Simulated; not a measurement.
# Phonons of SnS (Pnma) against volume, part 3 of 4

Wanted: Grüneisen parameters and pressure coefficients of the modes of SnS (Pnma).

DFT PBEsol+D3(BJ), scalar-relativistic, plane waves, PAW; PAW set soft_1.

So far, highest optical mode at the zone centre (no LO-TO term) (cm⁻¹): step 5 (zone-centre response at rest) 279.

In doubt: the program warns that the response may not be converged on this k-mesh (step 7), which bears on the force constants and all frequencies.

## Step 6: Relaxation of a member: 0.96 times the volume at rest

The cell is set to 0.96 times the volume at rest, and shape and atoms relax at that volume.

The input, input.yaml:

```yaml
crystal:
  lattice:
    - [10.765055955, 0.0, 0.0]
    - [0.0, 3.9130849663, 0.0]
    - [0.0, 0.0, 4.0396400373]
  atoms:
    - { symbol: S, position: [0.8559262641, 0.25, 0.4768110684] }
    - { symbol: S, position: [0.6440737359, 0.75, 0.9768110684] }
    - { symbol: S, position: [0.3559262641, 0.25, 0.0231889316] }
    - { symbol: S, position: [0.1440737359, 0.75, 0.5231889316] }
    - { symbol: Sn, position: [0.1169481533, 0.25, 0.0853248633] }
    - { symbol: Sn, position: [0.3830518467, 0.75, 0.5853248633] }
    - { symbol: Sn, position: [0.6169481533, 0.25, 0.4146751367] }
    - { symbol: Sn, position: [0.8830518467, 0.75, 0.9146751367] }
kpoints:
  mp_grid: { grid: [4, 8, 8] }
hamiltonian:
  xc: pbesol
  dispersion: d3bj
  pseudopotentials: { kind: paw, paw: { folder: soft_1 }, xc_functional: pbe }
scf:
  occupations: { method: gaussian, width: 0.02 }
output:
  forces: true
  stress: true
  eigenvalues: true
relax:
  adjacent_minimum: "off"
  f_tol: 0.001
  max_steps: 60
  cell: { stress_tol: 0.01, fix: [volume] }
```

On the command line:

```sh
$ dft run input.yaml --threads 4 --pin off --max-ram 16384MiB --backend cpu --events-out ev --progress --plain --runs-dir out
```

Numbers of over 12 decimals in the logs are rounded to 6 here.

Log:

```text
[...]
Crystal: 8 atoms, lattice volume = 170.168 Å³
Basis set: ecut = 420 eV, 3319 PW (Γ), exchange–correlation on 144×54×60 points (8 copies of the dense FFT grid, shifted against one another)
Bands: 48, of which v1, the nominal top of the filled ones, is band 40 counted from 1 (39 counted from 0)
Symmetry: 8 space group operations
[...]
k-points: 75 of 256
[...]
atoms:
    - { symbol: S, position: [0.856629, 0.250000, 0.478200] }
    - { symbol: S, position: [0.643371, 0.75, 0.978200] }
    - { symbol: S, position: [0.356629, 0.250000, 0.021800] }
    - { symbol: S, position: [0.143371, 0.75, 0.521800] }
    - { symbol: Sn, position: [0.116812, 0.250000, 0.076461] }
    - { symbol: Sn, position: [0.383188, 0.75, 0.576461] }
    - { symbol: Sn, position: [0.616812, 0.250000, 0.423539] }
    - { symbol: Sn, position: [0.883188, 0.75, 0.923539] }
[key lines of the parts left out:]
SCF converged after 7 iterations
Free energy (F): -27345.425890 eV
Fermi energy:    10.465775 eV
P = ⅓ Tr σ = 2.2387 GPa (22.387 kbar)
```

Wall time 23 s (4 threads of AMD EPYC 9R45, shared host); peak memory 0.85 GiB.

Step by step:

| step | energy less that of the first step (eV) | largest force component (eV/Å) | pressure (GPa) | volume (Å³) |
| --- | --- | --- | --- | --- |
| 1 | 0.0000 | 0.0976 | 2.65 | 170.17 |
| 2 | 0.0065 | 0.1522 | 2.02 | 170.17 |
| 3 | -0.0034 | 0.0159 | 2.36 | 170.17 |
| 4 | -0.0038 | 0.0164 | 2.33 | 170.17 |
| 5 | -0.0042 | 0.0201 | 2.22 | 170.17 |
| 6 | -0.0044 | 0.0040 | 2.23 | 170.17 |
| 7 | -0.0045 | 0.0009 | 2.24 | 170.17 |
| 8* | -0.0046 | 0.0009 | 2.24 | 170.17 |

Relaxation steps marked * repeat the geometry before them on a plane-wave basis chosen anew for their cell, so energy and pressure can jump there. Relaxation step 2 was tried and not accepted.

Forces are held to the 8 operations that the run works with; a distortion that breaks them can't arise in this run.

| conventional cell, symmetrised | before | after | change |
| --- | --- | --- | --- |
| a (Å) | 10.765 | 10.771 | +0.1 % |
| b (Å) | 3.913 | 3.926 | +0.3 % |
| c (Å) | 4.040 | 4.024 | -0.4 % |
| volume (Å³/atom) | 21.27 | 21.27 | +0.0 % |

The atoms that moved most (Å, as changes of fractional coordinates times the final cell):

| atom | dx | dy | dz | length |
| --- | --- | --- | --- | --- |
| Sn6 | 0.001 | 0.000 | -0.036 | 0.036 |
| Sn7 | -0.001 | 0.000 | 0.036 | 0.036 |
| Sn8 | 0.001 | 0.000 | 0.036 | 0.036 |
| Sn5 | -0.001 | 0.000 | -0.036 | 0.036 |
| S3 | 0.008 | 0.000 | -0.006 | 0.009 |
| S2 | -0.008 | 0.000 | 0.006 | 0.009 |
| S4 | -0.008 | 0.000 | -0.006 | 0.009 |
| S1 | 0.008 | 0.000 | 0.006 | 0.009 |

This step gave:

```
pressure          : 2.239 GPa
gap on the k-mesh : 0.1710 eV
volume per atom   : 21.27 Å³
```

The largest force component left is 0.93 meV/Å, at a pressure of 2.24 GPa.

## Step 7: Zone-centre modes of the member: 0.96 times the volume at rest

The zone-centre modes follow for 0.96 times the volume at rest, with the response to a field.

input.yaml, the sections that differ from step 6:

```yaml
crystal:
  lattice:
    - [10.7714959764, 0.0, 0.0]
    - [0.0, 3.9259306692, 0.0]
    - [0.0, 0.0, 4.0240149736]
  atoms:
    - { symbol: S, position: [0.8566293367, 0.25, 0.4781997918] }
    - { symbol: S, position: [0.6433706633, 0.75, 0.9781997918] }
    - { symbol: S, position: [0.3566293367, 0.25, 0.0218002082] }
    - { symbol: S, position: [0.1433706633, 0.75, 0.5218002082] }
    - { symbol: Sn, position: [0.1168123127, 0.25, 0.0764611173] }
    - { symbol: Sn, position: [0.3831876873, 0.75, 0.5764611173] }
    - { symbol: Sn, position: [0.6168123127, 0.25, 0.4235388827] }
    - { symbol: Sn, position: [0.8831876873, 0.75, 0.9235388827] }
output:
  eigenvalues: true
phonons:
  method: dfpt
  dielectric: true
  rigid_motions: translations
# kpoints, hamiltonian, scf: as in step 6
# relax: removed
```

Log:

```text
[...]
Crystal: 8 atoms, lattice volume = 170.168 Å³
Basis set: ecut = 420 eV, 3323 PW (Γ), exchange–correlation on 144×60×60 points (8 copies of the dense FFT grid, shifted against one another)
Bands: 48, of which v1, the nominal top of the filled ones, is band 40 counted from 1 (39 counted from 0)
Symmetry: 8 space group operations
k-points: 132 of 256 (irreducible under 1 space group operation, time reversal used)
[...]
SCF iter   1: F=—  HF=-27345.656423 eV  |F-HF|=—  |Δ(HF+E_count)|=         —  Δρ=2.19e-2  dr2=9.65e-1  ethr=3.10e-3  ⟨swp⟩=8.1  Hψ=27440  notcnv=0  defer=1
[...]
SCF iter  10: F=-27345.425890 eV  HF=-27345.425890 eV  |F-HF|=1.46e-11  |Δ(HF+E_count)|=  2.18e-11  Δρ=1.70e-7  dr2=5.39e-11  ethr=1.00e-12  ⟨swp⟩=15.9  Hψ=41471  notcnv=0
SCF 1 converged in 10 iterations: F = -27345.425890 eV  dr2 = 5.39e-11
[...]
NSCF: frozen V_eff on 20 k-points
[...]
Bands: 41, of which v1, the nominal top of the filled ones, is band 40 counted from 1 (39 counted from 0)
k-points: 324 of 2592
[...]
Eigensolver: Dense (324 Hₖ)
SCF iter   1: F=—  HF=-27345.271634 eV  |F-HF|=—  |Δ(HF+E_count)|=         —  Δρ=3.43e-4  dr2=8.23e-5  ethr=1.00e-1
[...]
SCF iter   4: F=-27345.271656 eV  HF=-27345.271656 eV  |F-HF|=3.06e-9  |Δ(HF+E_count)|=   4.65e-8  Δρ=4.38e-6  dr2=3.17e-8  ethr=4.73e-10
SCF 1 converged in 4 iterations: F = -27345.271656 eV  dr2 = 3.17e-8
[...]
SCF converged after 10 iterations
Free energy (F): -27345.425890 eV
[...]
Internal energy: -27345.425890 eV  (E = F + TS)
E sigma→0 (E₀):  -27345.425890 eV
Fermi energy:    10.465775 eV
[...]
--- Band table (eV; the first three rows and the last of 132) ---
  k-point 0: bands = [... 36 lower, 7.8988, 8.7016, 9.2203, 9.2732, 10.5505, 13.1655, 13.2902, 13.6063, ... 4 higher]
  k-point 1: bands = [... 36 lower, 7.9639, 9.0802, 9.1244, 9.3140, 10.6033, 12.7763, 13.3003, 13.4205, ... 4 higher]
  k-point 2: bands = [... 36 lower, 8.7173, 9.1121, 9.2822, 9.8608, 11.0412, 11.5794, 12.2154, 12.7376, ... 4 higher]
  k-point 131: bands = [... 36 lower, 8.1483, 8.1483, 8.1483, 8.1483, 12.5270, 12.5270, 12.5270, 12.5270, ... 4 higher]
[...]
ASR residual: 4.473e-5 → 0.000e0 eV/Å²; symmetrization residual: 3.611e-6 eV/Å²
[...]
ε∞ (high-frequency dielectric tensor):
       22.932425     0.000000    -0.000000
        0.000000    36.704319    -0.000000
       -0.000000    -0.000000    25.073876
  ε⁰ (static dielectric tensor: ions relaxed, cell fixed):
       46.378939     0.000000    -0.000000
        0.000000   128.778468    -0.000000
       -0.000000    -0.000000    63.508551
  ε⁰ − ε∞ (ionic part):
       23.446513     0.000000    -0.000000
        0.000000    92.074149    -0.000000
       -0.000000    -0.000000    38.434675
[...]
Born effective charges Z* (e; rows j = field, columns β = displacement):
    site 0:
        -4.21636   -0.00000   -0.46038
        -0.00000   -5.27825    0.00000
        -0.38021    0.00000   -4.45341
    site 1:
        -4.21636   -0.00000    0.46038
        -0.00000   -5.27825    0.00000
         0.38021    0.00000   -4.45341
    site 2:
        -4.21636   -0.00000    0.46038
        -0.00000   -5.27825    0.00000
         0.38021    0.00000   -4.45341
    site 3:
        -4.21636   -0.00000   -0.46038
        -0.00000   -5.27825    0.00000
        -0.38021    0.00000   -4.45341
    site 4:
         4.21636    0.00000    0.10444
         0.00000    5.27825   -0.00000
        -0.34234   -0.00000    4.45341
    site 5:
         4.21636    0.00000   -0.10444
         0.00000    5.27825   -0.00000
         0.34234   -0.00000    4.45341
    site 6:
         4.21636    0.00000   -0.10444
         0.00000    5.27825   -0.00000
         0.34234   -0.00000    4.45341
    site 7:
         4.21636    0.00000    0.10444
         0.00000    5.27825   -0.00000
        -0.34234   -0.00000    4.45341
  Z* charge neutrality: 3.687e-2 e pre-enforcement
[...]
optical modes at Γ without the LO–TO term, one row a degenerate level:
      ω (cm⁻¹)  modes    IR ((D/Å)²/amu)
         34.08      1             0.0000
         50.12      1             0.0000
         58.41      1             0.0080
         60.10      1             0.0000
         62.95      1             0.0000
         73.97      1             0.0000
         96.01      1             0.0000
[...]
optical modes at Γ + LO–TO along q̂ = [1.0000, 0.0000, 0.0000]:
      ω (cm⁻¹)  modes    IR ((D/Å)²/amu)
[...]
optical modes at Γ + LO–TO along q̂ = [0.0000, 1.0000, 0.0000]:
      ω (cm⁻¹)  modes    IR ((D/Å)²/amu)
[...]
optical modes at Γ + LO–TO along q̂ = [0.0000, 0.0000, 1.0000]:
      ω (cm⁻¹)  modes    IR ((D/Å)²/amu)
[...]
117.75      1           101.8512
        160.42      1             0.0000
        182.18      1             0.0000
        187.33      1            65.4293
        192.99      1             0.0000
        210.55      1             0.1735
        215.60      1             0.0000
        222.00      1             0.0000
        234.36      1            21.9466
        250.45      1             0.0000
        253.16      1            50.8702
        284.30      1             0.0000
```

Wall time 2.5 min (4 threads); peak memory 4.7 GiB; 9.7 min of CPU time.

This step gave:

* sum-rule residual before enforcement: 4.47e-5 eV/Å²
* miss of the charge sum rule: 0.03687 e
* estimated error of the dielectric tensor: 640.7
* estimated error of the Born charges: 94.83 e
* highest optical mode at the zone centre (no LO-TO term): 284.3 cm⁻¹
* lowest optical zone-centre mode: 34.08 cm⁻¹
* mean high-frequency dielectric constant: 28.24
* largest Born charge (third of the trace): -4.649 e
* mean static dielectric constant: 79.56
* top of the zone-centre spectrum with the field: 284.3 cm⁻¹

Without the LO-TO term. Patterns of degenerate modes are one choice out of their space. The modes at Γ (shares of kinetic energy by element, %):

| mode | frequency (cm⁻¹) | symmetry | S % | Sn % |
| --- | --- | --- | --- | --- |
| 1 | 0.0 | acoustic | 21 | 79 |
| 2 | 0.0 | acoustic | 21 | 79 |
| 3 | 0.0 | acoustic | 21 | 79 |
| 4 | 34.1 | Ag | 6 | 94 |
| 5 | 50.1 | Au | 4 | 96 |
| 6 | 58.4 | B3u | 7 | 93 |
| 7 | 60.1 | B3g | 16 | 84 |
| 8 | 63.0 | B2g | 5 | 95 |
| 9 | 74.0 | B1g | 5 | 95 |
| 10 | 96.0 | B2g | 18 | 82 |
| 11 | 104.5 | B1u | 12 | 88 |
| 12 | 107.8 | Ag | 21 | 79 |
| 13 | 117.8 | B2u | 79 | 21 |
| 14 | 157.0 | B1u | 76 | 24 |
| 15 | 160.4 | B3g | 84 | 16 |
| 16 | 182.2 | Ag | 84 | 16 |
| 17 | 187.3 | B3u | 79 | 21 |
| 18 | 193.0 | Au | 96 | 4 |
| 19 | 210.6 | B3u | 93 | 7 |
| 20 | 215.6 | B1g | 95 | 5 |
| 21 | 222.0 | B2g | 95 | 5 |
| 22 | 241.3 | B1u | 91 | 9 |
| 23 | 250.4 | Ag | 88 | 12 |
| 24 | 284.3 | B2g | 82 | 18 |

Transverse modes. Infrared lines, with heights relative to the strongest:

| position (cm⁻¹) | label | relative intensity |
| --- | --- | --- |
| 34 | Ag | 0.0 |
| 50 | Au | 0.0 |
| 58 | B3u | 0.0 |
| 60 | B3g | 0.0 |
| 63 | B2g | 0.0 |
| 74 | B1g | 0.0 |
| 96 | B2g | 0.0 |
| 104 | B1u | 2.5 |
| 108 | Ag | 0.0 |
| 118 | B2u | 100 |
| 157 | B1u | 68 |
| 160 | B3g | 0.0 |
| 182 | Ag | 0.0 |
| 187 | B3u | 64 |
| 193 | Au | 0.0 |
| 211 | B3u | 0.2 |
| 216 | B1g | 0.0 |
| 222 | B2g | 0.0 |
| 241 | B1u | 1.1 |
| 250 | Ag | 0.0 |
| 284 | B2g | 0.0 |

Without the LO-TO term the lowest optical mode is real, 34.1 cm⁻¹, and the highest lies at 284.3 cm⁻¹.

The log warns of the k mesh: “the force constants stand on the 4×8×8 k-mesh, whose period is 3.41 times the interband length at k = (0.0000, 0.2500, 0.0000), direct gap 0.880 eV, under 14: take them and everything formed from them as unconverged”. So the frequencies of this run count as unconverged too.

## Step 8: A member of the series: 1.06 times the volume at rest

The cell is set to 1.06 times the volume at rest, and shape and atoms relax at that volume.

input.yaml, the sections that differ from step 7:

```yaml
crystal:
  lattice:
    - [11.1039001038, 0.0, 0.0]
    - [0.0, 3.9994782051, 0.0]
    - [0.0, 0.0, 4.2309119688]
  atoms:
    - { symbol: S, position: [0.8539248629, 0.25, 0.4752438424] }
    - { symbol: S, position: [0.6460751371, 0.75, 0.9752438424] }
    - { symbol: S, position: [0.3539248629, 0.25, 0.0247561576] }
    - { symbol: S, position: [0.1460751371, 0.75, 0.5247561576] }
    - { symbol: Sn, position: [0.1178919808, 0.25, 0.1065174794] }
    - { symbol: Sn, position: [0.3821080192, 0.75, 0.6065174794] }
    - { symbol: Sn, position: [0.6178919808, 0.25, 0.3934825206] }
    - { symbol: Sn, position: [0.8821080192, 0.75, 0.8934825206] }
output:
  forces: true
  stress: true
  eigenvalues: true
relax:
  adjacent_minimum: "off"
  f_tol: 0.001
  max_steps: 60
  cell: { stress_tol: 0.01, fix: [volume] }
# kpoints, hamiltonian, scf: as in step 7
# phonons: removed
```

Log:

```text
[...]
Crystal: 8 atoms, lattice volume = 187.894 Å³
Basis set: ecut = 420 eV, 3667 PW (Γ), exchange–correlation on 150×54×60 points (8 copies of the dense FFT grid, shifted against one another)
Bands: 48, of which v1, the nominal top of the filled ones, is band 40 counted from 1 (39 counted from 0)
Symmetry: 8 space group operations
[...]
k-points: 75 of 256
[...]
atoms:
    - { symbol: S, position: [0.853216, 0.250000, 0.475421] }
    - { symbol: S, position: [0.646784, 0.750000, 0.975421] }
    - { symbol: S, position: [0.353216, 0.250000, 0.024579] }
    - { symbol: S, position: [0.146784, 0.750000, 0.524579] }
    - { symbol: Sn, position: [0.118369, 0.250000, 0.112245] }
    - { symbol: Sn, position: [0.381631, 0.750000, 0.612245] }
    - { symbol: Sn, position: [0.618369, 0.250000, 0.387755] }
    - { symbol: Sn, position: [0.881631, 0.750000, 0.887755] }
[key lines of the parts left out:]
SCF converged after 6 iterations
Free energy (F): -27345.389659 eV
Fermi energy:    8.991115 eV
P = ⅓ Tr σ = -2.3342 GPa (-23.342 kbar)
```

Wall time 25 s (4 threads); peak memory 0.88 GiB.

Relaxation path:

| step | energy less that of the first step (eV) | largest force component (eV/Å) | pressure (GPa) | volume (Å³) |
| --- | --- | --- | --- | --- |
| 1 | 0.0000 | 0.0919 | -2.79 | 187.89 |
| 2 | 0.0055 | 0.1221 | -1.94 | 187.89 |
| 3 | -0.0044 | 0.0109 | -2.39 | 187.89 |
| 4 | -0.0047 | 0.0089 | -2.38 | 187.89 |
| 5 | -0.0050 | 0.0099 | -2.35 | 187.89 |
| 6 | -0.0051 | 0.0010 | -2.33 | 187.89 |
| 7 | -0.0051 | 0.0001 | -2.33 | 187.89 |
| 8* | -0.0051 | 0.0001 | -2.33 | 187.89 |

Relaxation steps marked * repeat the geometry before them on a plane-wave basis chosen anew for their cell, so energy and pressure can jump there. Relaxation step 2 was tried and not accepted.

Forces are held to the 8 operations that the run works with; a distortion that breaks them can't arise in this run.

| conventional cell, symmetrised | before | after | change |
| --- | --- | --- | --- |
| a (Å) | 11.104 | 11.098 | -0.1 % |
| b (Å) | 3.999 | 3.983 | -0.4 % |
| c (Å) | 4.231 | 4.251 | +0.5 % |
| volume (Å³/atom) | 23.49 | 23.49 | -0.0 % |

The atoms that moved most (Å, as changes of fractional coordinates times the final cell):

| atom | dx | dy | dz | length |
| --- | --- | --- | --- | --- |
| Sn7 | 0.005 | 0.000 | -0.024 | 0.025 |
| Sn5 | 0.005 | 0.000 | 0.024 | 0.025 |
| Sn6 | -0.005 | 0.000 | 0.024 | 0.025 |
| Sn8 | -0.005 | 0.000 | -0.024 | 0.025 |
| S4 | 0.008 | 0.000 | -0.001 | 0.008 |
| S1 | -0.008 | 0.000 | 0.001 | 0.008 |
| S3 | -0.008 | 0.000 | -0.001 | 0.008 |
| S2 | 0.008 | 0.000 | 0.001 | 0.008 |

The relaxed structure:

```cif
data_structure
_symmetry_space_group_name_H-M 'P 1'
_symmetry_Int_Tables_number 1
_cell_length_a 11.0979
_cell_length_b 3.9827
_cell_length_c 4.2510
_cell_angle_alpha 90.000
_cell_angle_beta 90.000
_cell_angle_gamma 90.000
_cell_volume 187.89
loop_
_atom_site_label
_atom_site_type_symbol
_atom_site_fract_x
_atom_site_fract_y
_atom_site_fract_z
_atom_site_occupancy
S1 S 0.85322 0.25000 0.47542 1
S2 S 0.64678 0.75000 0.97542 1
S3 S 0.35322 0.25000 0.02458 1
S4 S 0.14678 0.75000 0.52458 1
Sn5 Sn 0.11837 0.25000 0.11224 1
Sn6 Sn 0.38163 0.75000 0.61224 1
Sn7 Sn 0.61837 0.25000 0.38776 1
Sn8 Sn 0.88163 0.75000 0.88776 1
```

This step gave:

- pressure: -2.334 GPa
- gap on the k-mesh: 0.7722 eV
- volume per atom: 23.49 Å³

The largest force component left is 0.095 meV/Å, at a pressure of -2.33 GPa.

(Part 3 of 4 ends here.)

[Logs are printed without paths, hosts, clocks, repeated set-up lines and the standing remarks that a program may print on its own settings, such as how far it seeks lower states.]

[Hosts, paths, dates, database ids (printed as entryN), source tags and the programs' standing remarks are cut or masked in the printed files.]
